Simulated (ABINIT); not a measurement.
An input for ABINIT 10.8.3.22 (patched build) (NaMgF3 (Pm-3m)):

```
acell 3*1.0 Angstrom
rprim 
  3.950839000000 0.000000000000 0.000000000000
  0.000000000000 3.950839000000 0.000000000000
  0.000000000000 0.000000000000 3.950839000000
ntypat 3
znucl 11 12 9
natom 5
typat 1 2 3 3 3
xred 
  0.000000000000 0.000000000000 0.000000000000
  0.500000000000 0.500000000000 0.500000000000
  0.500000000000 0.500000000000 0.000000000000
  0.500000000000 0.000000000000 0.500000000000
  0.000000000000 0.500000000000 0.500000000000
pp_dirpath "pseudos"
pseudos "Na.upf, Mg.upf, F.upf"
ecut 38
ngkpt 2 2 2
nshiftk 1
shiftk 0 0 0
kptopt 1
chksymbreak 0
istwfk *1
occopt 1
irdwfk 1
optdriver 3
nband 66
ecuteps 4.5
inclvkb 2
awtr 1
symchi 1
gwcalctyp 1
nfreqre 0
nfreqim 16
indata_prefix "in"
outdata_prefix "out"
tmpdata_prefix "tmp"
```

```sh
abinit run.abi > log
```

Question: Estimate wall time and host memory on 1 MPI rank of Arm Neoverse V1, shared host.

It took 25 s; on shared hardware allow 12 s to 49 s. Peak host memory was 0.21 GiB.

[Paths, hosts, dates, memory and timing lines, banners, echoed tables and standing remarks are left out of the program output.]

[Logs are printed without paths, hosts, clocks, repeated set-up lines and the standing remarks that a program may print on its own settings, such as how far it seeks lower states.]

[Runs of the session that timed out or met a known fault of the program may be left out.]

[Hosts, paths, dates, database ids (printed as entryN), source tags and the programs' standing remarks are cut or masked in the printed files.]

[G0W0 gaps are taken among the corrected bands and points alone; a level outside them can change the order at an edge.]

[Where the unnamed code stands beside ABINIT at settings called matched, ABINIT's density can come from a denser mesh and the files from another edition; pairs whose starting gaps differed by over 0.03 eV were left out, so agreement reads better than it is.]
